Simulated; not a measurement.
# Optical response of a layer of NiH2S2 (model structure), part 2 of 2

A sheet has no bulk dielectric constant, so the results for NiH2S2 (model structure) are given per area. The cell was made here by substitution or stacking, whether or not such a phase is known.

DFT, PBE, plane-wave PAW, default files, scalar-relativistic, independent-particle optical response without local fields.

So far: The starting structure; Relaxation.

## 3. Ground state and bands

The self-consistent density comes first; it also tells whether there is a gap, which decides the occupations and the need for a Drude term.

This step: DFT, PBE, plane-wave PAW, default files, scalar-relativistic, ground state.

The cell differs from the one that the last finished run ended in (c 34.004 → 19.980 Å).

Input file input.yaml:

```yaml
crystal:
  lattice:
    - [3.6860908642, -2.8e-09, 0.0]
    - [-1.8430454297, 3.1922483305, 0.0]
    - [0.0, 0.0, 19.98]
  atoms:
    - { symbol: Ni, position: [0.3333333333, 0.6666666667, 0.5], spin: 1.0 }
    - { symbol: S, position: [0.0, 0.0, 0.5566356914] }
    - { symbol: S, position: [0.6666666667, 0.3333333333, 0.4433643086] }
    - { symbol: H, position: [0.0, 0.0, 0.6246639912] }
    - { symbol: H, position: [0.6666666667, 0.3333333333, 0.3753360088] }
magnetization:
  spin_polarized: true
kpoints:
  mp_grid: { grid: [8, 8, 1] }
  band_path:
    path:
      - [0.0, 0.0, 0.0]
      - [0.5, 0.0, 0.0]
      - [0.33333333, 0.33333333, 0.0]
      - [0.0, 0.0, 0.0]
    npoints: 20
scf:
  occupations: { method: fermi_dirac, width: 0.05 }
  n_extra_bands: 10
hamiltonian:
  xc: pbe
  pseudopotentials: { kind: paw }
output:
  forces: true
  stress: true
  populations: true
  write_bands: true
```

Launch:

```
$ dft run input.yaml --threads 4 --pin off --max-ram 8192MiB --backend cpu --events-out ev --progress --plain --runs-dir out
```

Numbers of over 12 decimals in the logs are rounded to 6 here.

The log of the run:

```text
[...]
Crystal: 5 atoms, lattice volume = 235.103 Å³
Basis set: ecut = 420 eV, 4603 PW (Γ), exchange–correlation on 50×50×270 points (8 copies of the dense FFT grid, shifted against one another)
Bands: 26, of which v1, the nominal top of the filled ones, is band 16 counted from 1 (15 counted from 0)
Symmetry: 12 space group operations
[...]
k-points: 10 of 64
[...]
Starting moments: Σ|m| = 1 μB on 1 of 5 sites
[...]
SCF iter   1: F=—  HF=-7675.404054 eV  |F-HF|=—  |Δ(HF+E_count)|=         —  Δρ=2.88e-2 (↑2.75e-2 ↓2.88e-2)  dr2=1.80e0  dr2_m=1.12e0  M=1.955 μB ∫|m|=1.969 μB  β_m=0.30  ethr=3.10e-3  ⟨swp⟩=9.2  Hψ=3143  notcnv=0  defer=6
[...]
SCF iter  11: F=-7676.014067 eV  HF=-7676.014067 eV  |F-HF|=1.24e-9  |Δ(HF+E_count)|=   1.27e-9  Δρ=9.87e-7 (↑8.23e-7 ↓9.87e-7)  dr2=2.59e-9  dr2_m=1.39e-9  M=1.971 μB ∫|m|=2.046 μB  ethr=1.11e-10  ⟨swp⟩=10.6  Hψ=2681  notcnv=0
SCF 1 converged in 11 iterations: F = -7676.014067 eV  dr2 = 2.59e-9
[...]
NSCF: frozen V_eff on 61 k-points
SCF converged after 11 iterations
Magnetization: 1.9706 μB (16.9853 up, 15.0147 down)
Absolute magnetization: 2.0456 μB (∫|ρ↑−ρ↓|, with the PAW one-centre terms)
[...]
Per-site moments (μB) at R_I (Å): [(1.310002, 0.994250), (0.059376, 0.560672), (0.059376, 0.560672), (0.00592805, 0.560672), (0.00592805, 0.560672)]
Free energy (F): -7676.014067 eV
[...]
Internal energy: -7676.007919 eV  (E = F + TS)
E sigma→0 (E₀):  -7676.010993 eV
Entropy (-TS):   -0.006149 eV (-1.230 meV/atom)
Fermi energy:    -0.515298 eV
[...]
--- Forces (eV/Å), atoms counted from 1 ---
  atom   1  Ni     0.00000000     0.00000000     0.00000000
  atom   2  S      0.00000000    -0.00000000    -0.00421137
  atom   3  S     -0.00000000     0.00000000     0.00421137
  atom   4  H     -0.00000000     0.00000000     0.00352394
  atom   5  H      0.00000000    -0.00000000    -0.00352394
  max |Σ_I F_I| component: 9.18e-18 eV/Å
--- Stress (GPa, compression-positive) ---
       -0.005148       0.000000       0.000000
        0.000000      -0.005148      -0.000000
        0.000000      -0.000000       0.005386
  P = ⅓ Tr σ = -0.0016 GPa (-0.016 kbar)
--- Band table (eV; the first three rows and the last of 20) ---
  k-point 0 ↑: bands = [... 12 lower, -3.0127, -2.0226, -2.0226, -0.6288, -0.6288, 1.4063, 1.9312, 2.4716, ... 6 higher]
  k-point 1 ↑: bands = [... 12 lower, -3.0713, -2.4185, -2.1099, -1.1054, -0.6794, 1.6916, 2.1114, 3.1045, ... 6 higher]
  k-point 2 ↑: bands = [... 12 lower, -3.1527, -2.7276, -2.4214, -1.8534, -0.7063, 2.2514, 2.5627, 3.6531, ... 6 higher]
  k-point 9 ↓: bands = [... 12 lower, -2.3363, -2.1400, -2.0782, -0.2224, -0.1070, 3.6720, 3.7847, 4.5159, ... 6 higher]
--- Löwdin populations: 5 sites ---
  site symbol       q [e]    m [muB]
     0     Ni     17.2236     1.2242
     1      S      6.3455     0.3677
     2      S      6.3455     0.3677
     3      H      0.8712     0.0068
     4      H      0.8712     0.0068
  spilling = 0.010721 (of n_electrons = 32.000000)
```

Elapsed: 6.4 s, on 4 threads of AMD EPYC 7R43, shared host; peak memory 0.77 GiB.

The column dr2 measures how far the density is from self-consistency, as an energy; F and HF (Harris–Foulkes) agree once it is small.

This step gave:

* free energy: -7676.0141 eV
* Fermi energy: -0.5153 eV
* gap by band count: 0.2332 eV
* magnetization: 1.971 μB
* absolute magnetization: 2.046 μB
* site moments: 1.310, 0.05938, 0.05938, 0.005928, 0.005928 μB
* electrons: 32
* symmetry operations: 12
* gap on the path: 0.2279 eV

There is a gap, 0.23 eV on the path, so no carriers' term is needed.

Both spins together. Electronic bands along the path, in eV, zero at the Fermi level; v1 is the highest filled band, c1 the lowest empty one:

```tsv
point	v4	v3	v2	v1	c1	c2	c3	c4
Γ	-1.16	-1.16	-0.11	-0.11	1.18	1.18	1.92	2.04
halfway	-1.50	-1.34	-1.28	-0.19	0.21	1.11	2.77	2.89
M	-1.76	-1.69	-1.67	-0.14	0.16	1.16	3.54	3.56
halfway	-1.65	-1.60	-1.53	-0.73	0.25	0.66	3.82	4.00
K	-1.59	-1.59	-1.32	-1.32	0.32	0.32	4.10	4.10
halfway	-1.56	-1.30	-0.93	-0.78	0.47	0.62	3.06	3.22
Γ	-1.16	-1.16	-0.11	-0.11	1.18	1.18	1.92	2.04
```

## 4. Spectrum

With the density converged, the vertical transitions are summed over the zone.

This step: DFT, PBE, plane-wave PAW, default files, scalar-relativistic, independent-particle optical response without local fields.

input.yaml, the sections that differ from step 3:

```yaml
kpoints:
  mp_grid: { grid: [8, 8, 1] }
scf:
  occupations: { method: gaussian, width: 0.02 }
output:
  optics:
    e_range: [0, 15]
    de: 0.05
    sigma: 0.1
    nscf_kmesh: { grid: [12, 12, 1] }
    bands: { spectra_wanted_up_to: 15 }
# crystal, magnetization, hamiltonian: as in step 3
```

The log of the run:

```text
[...]
Crystal: 5 atoms, lattice volume = 235.103 Å³
Basis set: ecut = 420 eV, 4603 PW (Γ)
Bands: 22, of which v1, the nominal top of the filled ones, is band 16 counted from 1 (15 counted from 0)
Symmetry: 12 space group operations
[...]
k-points: 10 of 64
[...]
Starting moments: Σ|m| = 1 μB on 1 of 5 sites
[...]
SCF iter   1: F=—  HF=-7675.409915 eV  |F-HF|=—  |Δ(HF+E_count)|=         —  Δρ=2.95e-2 (↑2.85e-2 ↓2.95e-2)  dr2=1.81e0  dr2_m=1.22e0  M=2.000 μB ∫|m|=2.014 μB  β_m=0.30  ethr=3.10e-3  ⟨swp⟩=9.2  Hψ=2734  notcnv=0
[...]
SCF iter  15: F=-7676.012757 eV  HF=-7676.012757 eV  |F-HF|=6.37e-12  |Δ(HF+E_count)|=  3.64e-12  Δρ=3.24e-9 (↑3.24e-9 ↓2.21e-9)  dr2=2.51e-14  dr2_m=6.05e-15  M=2.000 μB ∫|m|=2.076 μB  ethr=1.00e-12  ⟨swp⟩=9.1  Hψ=1850  notcnv=0
SCF 1 converged in 15 iterations: F = -7676.012757 eV  dr2 = 2.51e-14
[...]
output.optics: what the bands over the 70 summed would add to eps1, eps2 and the energy-loss function is held between a lower and an upper bound (9 Lanczos steps). eps1, eps2 and their loss function (loss_summed_bands) are given on every row as the summed bands alone make them. Along an axis, on a row where the two bounds hold the loss function to about 1 % of the greater of itself and 0.5 % of |1/eps|, its cell (loss_completed) is given, with the completed eps1 and eps2 that it is formed of (a cell that is left empty reads nan in the table and null in the record). The two bounds hold it so along every axis on all 301 rows up to 15.000 eV. [rest of the remark cut]
SCF converged after 15 iterations
Magnetization: 2.0000 μB (17.0000 up, 15.0000 down)
Absolute magnetization: 2.0758 μB (∫|ρ↑−ρ↓|, with the PAW one-centre terms)
[...]
Per-site moments (μB) at R_I (Å): [(1.324868, 0.994250), (0.060692, 0.560672), (0.060692, 0.560672), (0.00604494, 0.560672), (0.00604494, 0.560672)]
Free energy (F): -7676.012757 eV
[...]
Internal energy: -7676.012757 eV  (E = F + TS)
E sigma→0 (E₀):  -7676.012757 eV
Fermi energy:    -0.517871 eV
[...]
--- Band table (eV; the first three rows and the last of 20) ---
  k-point 0 ↑: bands = [... 12 lower, -3.0311, -2.0216, -2.0216, -0.6397, -0.6397, 1.4084, 1.9345, 2.4736, ... 2 higher]
  k-point 1 ↑: bands = [... 12 lower, -3.0889, -2.4250, -2.1130, -1.1164, -0.6892, 1.6936, 2.1148, 3.1024, ... 2 higher]
  k-point 2 ↑: bands = [... 12 lower, -3.1706, -2.7439, -2.4316, -1.8673, -0.7148, 2.2534, 2.5652, 3.6504, ... 2 higher]
  k-point 9 ↓: bands = [... 12 lower, -2.3466, -2.1493, -2.0867, -0.2208, -0.1046, 3.6770, 3.7892, 4.5189, ... 2 higher]
```

The job ended after 36 s (4 threads; peak memory 1.4 GiB).

This step gave:

```
magnetization                                         : 2 μB
absolute magnetization                                : 2.076 μB
site moments                                          : 1.325, 0.06069, 0.06069, 0.006045, 0.006045 μB
static polarisability along x                         : 3.095 Å
onset (0.5 % absorbance, or the direct gap if higher) : 1.498 eV
strongest absorbance peak                             : 6.921 eV
peak absorbance                                       : 15.38 %
least direct gap on the mesh                          : 1.498 eV
bands summed                                          : 70
spectra valid up to                                   : 19.84 eV
program's estimate of the k-sum error in Im epsilon   : 0.09 %
electrons in the f-sum                                : 15.66
```

The absorbance of the free sheet, E ∥ x or y has structure finer than the step of the table below, so its rows give means over 0.5 eV, whole bins alone (the curve runs from 0 to 15 eV). Peaks (eV: height): 2.25: 4.12, 3.20: 10.8, 6.90: 15.3, 9.45: 11.9, 10.65: 12.3, 14.10: 8.19.

The absorbance of the free sheet, E ∥ x or y by photon energy; means over each step:

photon energy (eV), absorbance of the free sheet, E ∥ x or y (%) and a bar:
```
      1.0        0.0 
      1.5        1.2 ##
      2.0        2.6 #####
      2.5        2.9 ######
      3.0        5.6 ###########
      3.5        7.1 ###############
      4.0        5.1 ###########
      4.5        4.2 #########
      5.0        1.9 ####
      5.5        3.1 ######
      6.0        5.9 ############
      6.5       11.2 #######################
      7.0       14.6 ##############################
      7.5       12.3 #########################
      8.0       11.5 ########################
      8.5        8.9 ##################
      9.0        8.2 #################
      9.5       10.9 ######################
     10.0       10.0 #####################
     10.5       11.3 #######################
     11.0       10.0 #####################
     11.5        8.5 ##################
     12.0        7.1 ###############
     12.5        7.3 ###############
     13.0        7.5 ###############
     13.5        7.3 ###############
     14.0        7.7 ################
     14.5        7.4 ###############
```

The Im polarisability per area, E ∥ x or y has structure finer than the step of the table below, so its rows give means over 0.5 eV, whole bins alone (the curve runs from 0 to 15 eV). Peaks (eV: height): 1.70: 2.53, 2.25: 3.00, 3.20: 5.95, 6.90: 4.16, 9.45: 2.25.

Im polarisability per area, E ∥ x or y against photon energy; means over each step:

```tsv
photon energy (eV)	Im polarisability per area, E ∥ x or y (Å)
1.0	3.1e-5
1.5	1.20
2.0	2.06
2.5	1.88
3.0	3.08
3.5	3.46
4.0	2.13
4.5	1.53
5.0	0.620
5.5	0.918
6.0	1.64
6.5	3.05
7.0	3.86
7.5	2.95
8.0	2.57
8.5	1.81
9.0	1.57
9.5	2.03
10.0	1.75
10.5	1.91
11.0	1.61
11.5	1.28
12.0	1.01
12.5	0.993
13.0	0.986
13.5	0.922
14.0	0.939
14.5	0.867
```

The Re polarisability per area, E ∥ x or y by photon energy:

photon energy (eV), Re polarisability per area, E ∥ x or y (Å) and a bar from the least value:
```
      0.0       3.09 ####################
      0.5       3.18 ####################
      1.0       3.52 ######################
      1.5       5.22 ##############################
      2.0       3.61 ######################
      2.5       2.50 #################
      3.0       4.49 ###########################
      3.5       0.81 #########
      4.0       0.96 #########
      4.5       0.02 #####
      5.0       1.10 ##########
      5.5       2.11 ###############
      6.0       2.38 ################
      6.5       1.93 ##############
      7.0       0.75 ########
      7.5      -0.28 ###
      8.0      -0.74 #
      8.5      -0.32 ###
      9.0      -0.14 ####
      9.5      -0.38 ###
     10.0      -0.34 ###
     10.5      -0.31 ###
     11.0      -1.00 
     11.5      -0.74 #
     12.0      -0.95 
     12.5      -0.66 ##
     13.0      -0.62 ##
     13.5      -0.73 #
     14.0      -0.64 ##
     14.5      -0.86 #
     15.0      -0.89 #
```

## 5. Outcome

```
gap on the path                                       : 0.228 eV
static polarisability along x                         : 3.09 Å
onset (0.5 % absorbance, or the direct gap if higher) : 1.50 eV
strongest absorbance peak                             : 6.92 eV
peak absorbance                                       : 15.4 %
```

At this level (PBE, independent particles) the NiH2S2 sheet has a static in-plane polarisability of 3.09 Å and absorbs 4.1 % of green light at normal incidence. Lines 0.1 eV wide carry a tail of absorption under the direct gap, past the threshold already at 1.45 eV. In the base run the highest peak of the absorbance is 15.4 % of normally incident light, at 6.92 eV (E ∥ x, up to 15 eV). Excitons and phonon-assisted transitions are missing, and so are local fields; PBE gaps are as a rule too small, which pulls the onset down and the polarisability up. In the base run ε includes the program's bounded estimate of what the bands above those summed add. The magnetic state comes from one start and need not be the lowest. In the base run the cell is 20.0 Å high, and the in-plane polarisability is (ε − 1) times that height over 4π; a run in another cell uses its own height.

[Logs are printed without paths, hosts, clocks, repeated set-up lines and the standing remarks that a program may print on its own settings, such as how far it seeks lower states.]

[Hosts, paths, dates, database ids (printed as entryN), source tags and the programs' standing remarks are cut or masked in the printed files.]
